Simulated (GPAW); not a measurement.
# Core-hole calculation of the S K edge in Cu2GeS3 (Cc), part 2 of 3

What does one-electron theory with a core hole give for the S K edge of Cu2GeS3 (Cc)?

GPAW 26.7.0; X-ray absorption from dipole matrix elements to empty bands, plane-wave PAW LDA.

So far. Step 2 (The field without a hole): The mesh shows a gap of only 0.17 eV, so the system is treated as a metal and the core electron is put at the Fermi level (neutral cell).

### Step 4. Spectrum with XCH, S atom 7

The holes are 6.4 Å apart. In GPAW the data set carries the hole's charge, so charge=0 means a charged cell and charge=-1 a neutral one. The excited electron is kept in the cell, where it fills the lowest empty states and screens the hole. After the field has converged, empty bands are computed with the density fixed and the dipole matrix elements are summed.

The absorber has 1 Cu at 2.30 Å, 1 Cu at 2.31 Å, 1 Ge at 2.32 Å and 1 Ge at 2.35 Å (tetrahedral, site symmetry 1).

xas.py reads:

```python
import numpy as np
from ase import Atoms
from ase.parallel import parprint, paropen
from gpaw import GPAW, PW, FermiDirac, Mixer, MixerDif, setup_paths
from gpaw.test import gen
setup_paths.insert(0, '.')
gen('S', name='fch1s', xcname='LDA', corehole=(1, 0, 1), write_xml=True)
from gpaw.mpi import world
world.barrier()

atoms = Atoms('Ge2Cu4S6',
    cell=[[6.4177801, 0, 0],
     [-2.10433514, 0, 6.08623479],
     [3.20889005, -5.60146578, 0]],
    scaled_positions=[[0.54871882, 0.37919192, 0.17487025],
     [0.72358907, 0.87919192, 0.82512975],
     [0.86894835, 0.36024284, 0.50389192],
     [0.20058297, 0.36002952, 0.83001268],
     [0.37284027, 0.86024284, 0.49610808],
     [0.03059565, 0.86002952, 0.16998732],
     [0.57796992, 0.4935472, 0.83547069],
     [0.41344061, 0.9935472, 0.16452931],
     [0.08466488, 0.98477142, 0.83113891],
     [0.91580379, 0.48477142, 0.16886109],
     [0.74456001, 0.9872171, 0.50572767],
     [0.25028768, 0.4872171, 0.49427233]],
    pbc=True)
atoms.calc = calc = GPAW(legacy_gpaw=True, mode=PW(430), xc='LDA', setups={6: 'fch1s'},
    kpts={'size': (3, 3, 3), 'gamma': True}, occupations=FermiDirac(0.1),
    charge=-1, mixer=Mixer(0.1, 5, 50), maxiter=150,
    convergence={'density': 0.0001}, txt='scf.txt')
energy = atoms.get_potential_energy() + calc.get_reference_energy()
ef = calc.get_fermi_level()
out = dict(energy=energy, fermi=ef, forces=atoms.get_forces().tolist())
parprint(f'all-electron energy {energy:.4f} eV, Fermi level {ef:.4f} eV')
ev = np.array([[calc.get_eigenvalues(k, s) for k in range(len(calc.get_ibz_k_points()))] for s in range(calc.get_number_of_spins())])
out['homo'], out['lumo'], out['counts'] = ev[ev < ef].max(), ev[ev > ef].min(), sorted(set((ev < ef).sum((0, 2)).tolist()))
out['filled'] = (ev[:, 0] < ef).sum(1).tolist()

from ase.units import Ha
from gpaw.xas import dipole_matrix_elements
nb = int(calc.get_number_of_electrons() / 2) + 133
top, nb = nb, nb + 8 + nb // 12
nscf = calc.fixed_density(kpts={'size': (4, 4, 4), 'gamma': True}, nbands=nb,
    convergence={'bands': top, 'eigenstates': 1e-5}, maxiter=60, txt='nscf.txt')
cell = atoms.cell.array
ops = [cell.T @ U.T @ np.linalg.inv(cell.T) for U in nscf.wfs.kd.symmetry.op_scc]
E = np.arange(-6, 34, 0.1)
fwhm = np.interp(E, [4, 25], [0.9, 3.5])
Y, X, zero, highest = 0, 0, 1e9, 1e9
for spin in range(nscf.get_number_of_spins()):
    wfs = nscf.wfs
    A = dipole_matrix_elements(wfs.setups[6])
    eps = np.zeros((wfs.kd.nibzkpts, nb))
    d = np.zeros((3, A.shape[1], wfs.kd.nibzkpts, nb), complex)
    for kpt in wfs.kpt_u:
        if kpt.s == spin and 6 in kpt.P_ani:
            eps[kpt.k] = kpt.eps_n * Ha
            d[:, :, kpt.k] = (kpt.weight * wfs.nspins / 2) ** 0.5 * np.inner(A, kpt.P_ani[6])
    world.sum(eps)
    world.sum(d)
    T = np.einsum('amkn,bmkn->abkn', d, d.conj()).real
    T = sum(np.einsum('ai,ijkn,bj->abkn', R, T, R) for R in ops) / len(ops)
    empty = eps > ef
    zero, highest = min(zero, eps[empty].min()), min(highest, eps[:, top - 1].min())
    lines = [(eps, T, empty)] if spin == 0 else lines + [(eps, T, empty)]
for eps, T, empty in lines:
    f = np.einsum('aakn->akn', T).reshape(3, -1)
    x = eps.ravel() - zero
    w = np.interp(x, E, fwhm) / 2.35482
    g = np.exp(-0.5 * ((E[:, None] - x) / w) ** 2) / (w * (2 * np.pi) ** 0.5)
    Y = Y + (f * empty.ravel()) @ g.T
    X = X + (f * ~empty.ravel()) @ g.T
out.update(E=E.round(2).tolist(), xas=Y.tolist(), xes=X.tolist(), zero=zero, valid=highest - zero, nk=len(eps), nb=nb)
for i in range(0, len(E), 10):
    parprint(f'{E[i]:7.2f}', *(f'{v:10.3e}' for v in Y[:, i]))
import json
with paropen('out.json', 'w') as f:
    json.dump(out, f)
```

On the command line:

```
$ OMP_NUM_THREADS=1 mpirun -n 4 gpaw python xas.py
```

Numbers of over 12 decimals in the logs are rounded to 6 here.

Output:

```text
Input parameters:
  charge: -1
  convergence: {density: 0.0001}
  kpts: {gamma: True,
         size: (3, 3, 3)}
  maxiter: 150
  mixer: {backend: pulay,
          beta: 0.1,
          method: separate,
          nmaxold: 5,
          weight: 50}
  mode: {ecut: 430.0,
         name: pw}
  occupations: {fixmagmom: False,
                name: fermi-dirac,
                width: 0.1}
  setups: {6: fch1s}

Initialize ...

[... PAW data sets ...]

Reference energy: -356302.497413  # eV

Spin-paired calculation

[... convergence settings ...]
Symmetries present (total): 1
  [... symmetry matrices ...]

27 k-points: 3 x 3 x 3 Monkhorst-Pack grid
14 k-points in the irreducible part of the Brillouin zone
       k-points in crystal coordinates                weights
   0:     0.00000000    0.00000000    0.00000000          1/27
   1:     0.00000000    0.00000000    0.33333333          2/27
   2:     0.00000000    0.33333333   -0.33333333          2/27
   3:     0.00000000    0.33333333    0.00000000          2/27
   4:     0.00000000    0.33333333    0.33333333          2/27
   5:     0.33333333   -0.33333333   -0.33333333          2/27
   6:     0.33333333   -0.33333333    0.00000000          2/27
   7:     0.33333333   -0.33333333    0.33333333          2/27
   8:     0.33333333    0.00000000   -0.33333333          2/27
   9:     0.33333333    0.00000000    0.00000000          2/27
          ...
  13:     0.33333333    0.33333333    0.33333333          2/27

Wave functions: Plane wave expansion
  Cutoff energy: 430.000 eV
  Number of coefficients (min, max): 4403, 4452
  Pulay-stress correction: 0.000000 eV/Ang^3 (de/decut=0.000000)
  Using FFTW library
  Wavefunction extrapolation:
    Improved wavefunction reuse through dual PAW basis

Occupation numbers: Fermi-Dirac:
  width: 0.1000  # eV

Eigensolver
   Davidson(niter=2)

Densities:
  Coarse grid: 32*32*32 grid
  Fine grid: 64*64*64 grid
  Total Charge: 0.000000

Density mixing:
  Method: separate
  Backend: pulay
  Linear mixing parameter: 0.1
  old densities: 5
  Width of damping distribution: 1.1
  Damping of long wavelength oscillations: 50

[... Hamiltonian set-up ...]
Number of atoms: 12
Number of atomic orbitals: 68
Number of bands in calculation: 58
Number of valence electrons: 89
Bands to converge: occupied

... initialized

Initializing position-dependent things.

Density initialized from atomic densities
Creating initial wave functions:
  58 bands from LCAO basis set

               S
          Cu         S
             S  Cu
                       Ge
                         S
                S   Ge
                       S   Cu
                  Cu

Atomic positions and initial magnetic moments

Positions:
   0 Ge     3.284749   -0.979530    2.307851    ( 0.0000,  0.0000,  0.0000)
   1 Ge     5.441472   -4.621936    5.350968    ( 0.0000,  0.0000,  0.0000)
   2 Cu     6.435582   -2.822533    2.192523    ( 0.0000,  0.0000,  0.0000)
   3 Cu     3.193094   -4.649288    2.191224    ( 0.0000,  0.0000,  0.0000)
   4 Cu     2.174524   -2.778932    5.235640    ( 0.0000,  0.0000,  0.0000)
   5 Cu    -1.067964   -0.952178    5.234342    ( 0.0000,  0.0000,  0.0000)
   6 S      5.351629   -4.679860    3.003844    ( 0.0000,  0.0000,  0.0000)
   7 S      1.090571   -0.921605    6.046962    ( 0.0000,  0.0000,  0.0000)
   8 S      1.138105   -4.655596    5.993550    ( 0.0000,  0.0000,  0.0000)
   9 S      5.399162   -0.945870    2.950433    ( 0.0000,  0.0000,  0.0000)
  10 S      4.323811   -2.832816    6.008435    ( 0.0000,  0.0000,  0.0000)
  11 S      2.167089   -2.768650    2.965318    ( 0.0000,  0.0000,  0.0000)

Unit cell:
           periodic     x           y           z      points  spacing
  1. axis:    yes    6.417780    0.000000    0.000000    32     0.1667
  2. axis:    yes   -2.104335    0.000000    6.086235    32     0.1902
  3. axis:    yes    3.208890   -5.601466    0.000000    32     0.1750

  Lengths:   6.417780   6.439758   6.455493
  Angles:   99.348069  60.193066 109.072990

Effective grid spacing dv^(1/3) = 0.1883

iter:   1   -79.059799
iter:   2   -73.647542   -0.40  -1.14
iter:   3   -72.199463   -1.31  -1.26
iter:   4   -71.456944   -1.40  -1.33
iter:   5   -71.357060   -2.12  -1.54
iter:   6   -71.467771   -1.56  -1.66
iter:   7   -71.250342   -2.00  -2.13
iter:   8   -71.263987   -2.51  -2.43
iter:   9   -71.246575c  -2.91  -2.58
iter:  10   -71.245333c  -3.91  -2.82
iter:  11   -71.244794c  -4.83  -3.05
iter:  12   -71.244734c  -4.91  -3.23
iter:  13   -71.244955c  -4.91  -3.38
iter:  14   -71.244884c  -6.19  -3.48
iter:  15   -71.244765c  -5.22  -3.57
iter:  16   -71.244775c  -6.58  -3.82
iter:  17   -71.244764c  -6.72  -4.00
iter:  18   -71.244754c  -6.28  -4.33c
iter:  19   -71.244752c  -7.21  -4.60c
iter:  20   -71.244753c  -8.37c -4.92c

Converged after 20 iterations.

Dipole moment: (-8.794854, 0.039573, 22.200281) |e|*Ang

Energy contributions relative to reference atoms: (reference = -356302.497413)

Kinetic:        +59.093676
Potential:      -63.404726
External:        +0.000000
XC:             -67.144627
Entropy (-ST):   -0.118110
Local:           +0.269979
SIC:             +0.000000
--------------------------
Free energy:    -71.303808
Extrapolated:   -71.244753

Showing only first 2 kpts
 Kpt  Band  Eigenvalues  Occupancy
  0    42      5.48830    1.99954
  0    43      5.70031    1.99617
  0    44      5.78176    1.99138
  0    45      6.50590    0.28392

  1    42      5.36231    1.99987
  1    43      5.62288    1.99823
  1    44      6.17682    1.63265
[...]
Fermi level: 6.32599

No gap
No difference between direct/indirect transitions

Forces in eV/Ang:
  0 Ge    0.54391   -1.03758   -0.89305
  1 Ge   -0.17879   -0.16576    1.49668
  2 Cu    0.35682    0.53306   -0.29883
  3 Cu   -0.67099    0.05577   -0.26504
  4 Cu    0.01705    0.02943    0.01557
  5 Cu    0.01947   -0.02563    0.01717
  6 S    -0.71736    1.08673   -1.00225
  7 S    -0.08959   -0.13116   -0.40100
  8 S     0.66391    0.00823    0.26140
  9 S     0.84676   -0.02519    0.37038
 10 S    -0.36682    0.51609    0.28699
 11 S    -0.42464   -0.84360    0.41165
Scalar-relativistic atomic LDA calculation for S (Sulfur, Z=16)
Core hole in 1s state (1s occupation: 1.0)
450 radial gridpoints.
|------------------------------------------------|
|------------------------------------------------|
[... the atom generator's iteration count ...]

Energy contributions:
-------------------------
Kinetic:     +307.027779
XC:           -20.036781
Potential:   -593.463960
-------------------------
Total:       -306.472962

state      eigenvalue         ekin         rmax
-----------------------------------------------
1s^1.0 :   -94.587655   125.271961        0.063
2s^2.0 :    -9.346963    20.537295        0.374
2p^6.0 :    -7.528664    20.376522        0.303
3s^2.0 :    -1.141348     3.532854        1.290
3p^4.0 :    -0.722112     2.839097        1.384
-----------------------------------------------
(units: Bohr and Hartree)

Generating PAW setup
Kinetic energy of the core from tauc = 289.375410
Cutoffs:
rc(s)=1.840
rc(p)=1.850
rc(d)=1.700
rc(vbar)=1.720
rc(comp)=1.430
rc(nct)=1.850

Kinetic energy of the core states: 288.605682
Charge: 1.0
Core electrons: 9.0
Valence electrons: 6.0
Pseudo-core charge: 0.024693
Shape function alpha=4.890
Pseudo-electron charge 6.344591
state    eigenvalue         norm
--------------------------------
3s(2) :    -1.141348     1.235204
*s    :    -0.141348
3p(4) :    -0.722112     0.962372
*p    :     0.277888
*d    :     0.000000
--------------------------------

Diagonalizing with gridspacing h=0.050

state   all-electron     PAW
-------------------------------
3s:      -1.141348    -1.142157
3p:      -0.722112    -0.722797
*d:                   -0.153507
*f:                   -0.016109
-------------------------------
all-electron energy -356373.7422 eV, Fermi level 6.3260 eV
[...]
31.00  2.958e-06  2.635e-06  2.345e-06
  32.00  2.686e-06  2.355e-06  2.138e-06
  33.00  2.383e-06  2.083e-06  1.937e-06
```

It took 3 min on 4 MPI ranks of Arm Neoverse V2, shared host; peak memory 0.5 GiB; 12 min of CPU time.

The S K spectrum, S atom 7, excited-electron core hole (neutral cell) (energy from the lowest empty level; intensity scaled to a mean of 1 over the first 20 eV; polarised curves are means over the symmetry-equivalent atoms):

```tsv
E (eV)	isotropic	ε ∥ x	ε ∥ y	ε ∥ z
-2.00	0.00	0.00	0.00	0.00
-1.25	0.00	0.00	0.00	0.00
-0.50	0.36	0.18	0.32	0.59
0.25	2.15	1.02	1.97	3.47
1.00	0.68	0.33	0.69	1.02
1.75	0.68	0.63	0.77	0.65
2.50	1.43	1.01	1.41	1.88
3.25	1.31	1.21	1.28	1.44
4.00	1.43	1.45	1.53	1.32
4.75	1.49	1.77	1.56	1.15
5.50	1.30	1.50	1.39	1.01
6.25	1.25	1.51	1.17	1.08
7.00	1.17	1.42	1.12	0.98
7.75	1.00	1.15	0.94	0.90
8.50	0.92	1.07	0.86	0.85
9.25	0.85	0.94	0.88	0.72
10.00	0.72	0.73	0.81	0.63
10.75	0.60	0.56	0.63	0.60
11.50	0.59	0.56	0.57	0.64
12.25	0.68	0.67	0.65	0.72
13.00	0.83	0.85	0.82	0.82
13.75	0.95	0.98	0.96	0.92
14.50	1.00	1.03	1.02	0.96
15.25	1.01	1.05	1.02	0.96
16.00	1.00	1.05	1.01	0.95
16.75	0.96	1.01	0.96	0.91
17.50	0.88	0.94	0.88	0.83
18.25	0.81	0.85	0.81	0.76
19.00	0.75	0.76	0.76	0.73
19.75	0.72	0.70	0.72	0.73
20.50	0.70	0.67	0.69	0.74
21.25	0.69	0.66	0.67	0.75
22.00	0.70	0.66	0.68	0.76
22.75	0.72	0.67	0.72	0.77
23.50	0.74	0.67	0.75	0.78
24.25	0.74	0.67	0.77	0.78
25.00	0.74	0.67	0.76	0.78
25.75	0.74	0.70	0.76	0.78
26.50	0.78	0.76	0.78	0.80
27.25	0.85	0.85	0.83	0.85
28.00	0.92	0.96	0.90	0.90
28.75	0.99	1.06	0.97	0.93
29.50	1.02	1.12	1.02	0.94
30.25	1.02	1.13	1.02	0.91
```

Main maxima below 24 eV (height): 0.3 eV (2.18), 2.7 eV (1.49), 4.4 eV (1.53) and 15.4 eV (1.01). A K edge sees empty p states on the absorber.

The total-energy difference is 2474.85 eV. One term is added: -16.82 eV, since the hole is spin-paired here and a spin-polarised one costs that much less in the free atom (computed apart). The photon energy is then 2458.03 eV. The functional leaves an error in such absolute values: in the free atom LDA prices this hole 9.1 eV below PBE (computed apart), and PBE is itself good to a few eV.

### Step 5. Spectrum with XCH, S atom 9

The holes are 6.4 Å apart. The excited electron is kept in the cell, where it fills the lowest empty states and screens the hole. After the field has converged, empty bands are computed with the density fixed and the dipole matrix elements are summed.

The absorber has 1 Ge at 2.21 Å, 2 Cu at 2.27 Å and 1 Cu at 2.28 Å (distorted tetrahedral, site symmetry 1).

Edit xas.py of step 4 so:

```diff
@@ -27,3 +27,3 @@
     pbc=True)
-atoms.calc = calc = GPAW(legacy_gpaw=True, mode=PW(430), xc='LDA', setups={6: 'fch1s'},
+atoms.calc = calc = GPAW(legacy_gpaw=True, mode=PW(430), xc='LDA', setups={8: 'fch1s'},
     kpts={'size': (3, 3, 3), 'gamma': True}, occupations=FermiDirac(0.1),
@@ -52,3 +52,3 @@
     wfs = nscf.wfs
-    A = dipole_matrix_elements(wfs.setups[6])
+    A = dipole_matrix_elements(wfs.setups[8])
     eps = np.zeros((wfs.kd.nibzkpts, nb))
@@ -56,5 +56,5 @@
     for kpt in wfs.kpt_u:
-        if kpt.s == spin and 6 in kpt.P_ani:
+        if kpt.s == spin and 8 in kpt.P_ani:
             eps[kpt.k] = kpt.eps_n * Ha
-            d[:, :, kpt.k] = (kpt.weight * wfs.nspins / 2) ** 0.5 * np.inner(A, kpt.P_ani[6])
+            d[:, :, kpt.k] = (kpt.weight * wfs.nspins / 2) ** 0.5 * np.inner(A, kpt.P_ani[8])
     world.sum(eps)
```

Output:

```text
Input parameters:
  charge: -1
  convergence: {density: 0.0001}
  kpts: {gamma: True,
         size: (3, 3, 3)}
  maxiter: 150
  mixer: {backend: pulay,
          beta: 0.1,
          method: separate,
          nmaxold: 5,
          weight: 50}
  mode: {ecut: 430.0,
         name: pw}
  occupations: {fixmagmom: False,
                name: fermi-dirac,
                width: 0.1}
  setups: {8: fch1s}

Initialize ...

[...]
*p    :     0.277888
*d    :     0.000000
--------------------------------

Diagonalizing with gridspacing h=0.050

state   all-electron     PAW
-------------------------------
3s:      -1.141348    -1.142157
3p:      -0.722112    -0.722797
*d:                   -0.153507
*f:                   -0.016109
-------------------------------
all-electron energy -356374.1042 eV, Fermi level 6.5039 eV
[...]
32.00  1.993e-06  2.770e-06  2.623e-06
  33.00  1.811e-06  2.396e-06  2.274e-06
[key lines of the parts left out:]
Converged after 18 iterations.
Dipole moment: (-9.764519, 0.098073, 22.877822) |e|*Ang
Free energy:    -71.660274
Fermi level: 6.50386
```

The job ended after 2.9 min (4 MPI ranks; peak memory 0.5 GiB).

The S K spectrum, S atom 9, excited-electron core hole (neutral cell) (energy from the lowest empty level; intensity scaled to a mean of 1 over the first 20 eV; polarised curves are means over the symmetry-equivalent atoms):

```tsv
E (eV)	isotropic	ε ∥ x	ε ∥ y	ε ∥ z
-2.0	0.00	0.00	0.00	0.00
-1.5	0.00	0.00	0.00	0.00
-1.0	0.01	0.04	0.00	0.00
-0.5	0.26	0.67	0.04	0.08
0.0	0.97	2.43	0.16	0.33
0.5	0.87	2.16	0.16	0.31
1.0	0.41	0.84	0.17	0.21
1.5	0.57	0.75	0.49	0.47
2.0	0.89	0.99	0.83	0.85
2.5	0.98	1.09	0.93	0.92
3.0	1.04	1.31	0.97	0.84
3.5	1.28	1.51	1.10	1.21
4.0	1.73	1.76	1.57	1.88
4.5	1.90	1.70	2.00	2.01
5.0	1.64	1.37	1.94	1.62
5.5	1.41	1.14	1.66	1.41
6.0	1.38	1.09	1.54	1.50
6.5	1.39	1.12	1.54	1.49
7.0	1.25	1.06	1.39	1.30
7.5	1.08	0.90	1.18	1.18
8.0	1.02	0.82	1.12	1.11
8.5	1.03	0.89	1.14	1.07
9.0	1.03	0.98	1.09	1.03
9.5	0.95	0.97	0.96	0.93
10.0	0.80	0.85	0.77	0.78
10.5	0.66	0.70	0.61	0.65
11.0	0.59	0.64	0.55	0.59
11.5	0.61	0.67	0.56	0.59
12.0	0.68	0.74	0.63	0.66
12.5	0.78	0.83	0.74	0.77
13.0	0.88	0.90	0.87	0.86
13.5	0.95	0.94	0.98	0.93
14.0	0.99	0.95	1.03	0.98
14.5	1.01	0.96	1.05	1.03
15.0	1.03	0.96	1.07	1.07
15.5	1.05	0.97	1.09	1.09
16.0	1.04	0.95	1.09	1.09
16.5	1.01	0.92	1.07	1.06
17.0	0.97	0.88	1.02	1.01
17.5	0.92	0.84	0.97	0.95
18.0	0.87	0.81	0.91	0.89
18.5	0.83	0.79	0.86	0.83
19.0	0.79	0.78	0.81	0.78
19.5	0.76	0.77	0.76	0.74
20.0	0.73	0.76	0.72	0.70
20.5	0.71	0.75	0.69	0.68
21.0	0.70	0.76	0.67	0.67
21.5	0.69	0.77	0.65	0.66
22.0	0.69	0.79	0.63	0.66
22.5	0.70	0.82	0.63	0.66
23.0	0.71	0.84	0.62	0.66
23.5	0.71	0.85	0.63	0.67
24.0	0.72	0.85	0.63	0.67
24.5	0.72	0.84	0.63	0.67
25.0	0.72	0.83	0.64	0.68
25.5	0.73	0.82	0.66	0.70
26.0	0.75	0.82	0.69	0.73
26.5	0.78	0.82	0.74	0.77
27.0	0.82	0.83	0.80	0.83
27.5	0.87	0.85	0.87	0.90
28.0	0.93	0.87	0.95	0.97
28.5	0.98	0.88	1.03	1.03
29.0	1.02	0.89	1.10	1.08
29.5	1.05	0.89	1.15	1.11
30.0	1.06	0.88	1.17	1.12
```

Main maxima below 24 eV (height): 0.2 eV (1.08), 4.4 eV (1.92) and 15.6 eV (1.05). 

The total-energy difference is 2474.48 eV. With the free-atom term of -16.82 eV for this edge, the photon energy is 2457.66 eV.

(Part 2 of 3 ends here.)

[Banner, clock and machine lines of the logs are left out without a mark of their own.]

[Logs are printed without paths, hosts, clocks, repeated set-up lines and the standing remarks that a program may print on its own settings, such as how far it seeks lower states.]

[Hosts, paths, dates, database ids (printed as entryN), source tags and the programs' standing remarks are cut or masked in the printed files.]

[Lists of maxima count a maximum above −3 eV only where it reaches 4 % of the highest in the window and stands out from its surroundings by 2 % of it (1.5 % where it reaches 55 %); shoulders and weaker maxima are passed over, and of the rest the first, up to two pre-edge ones and the few strongest are named.]
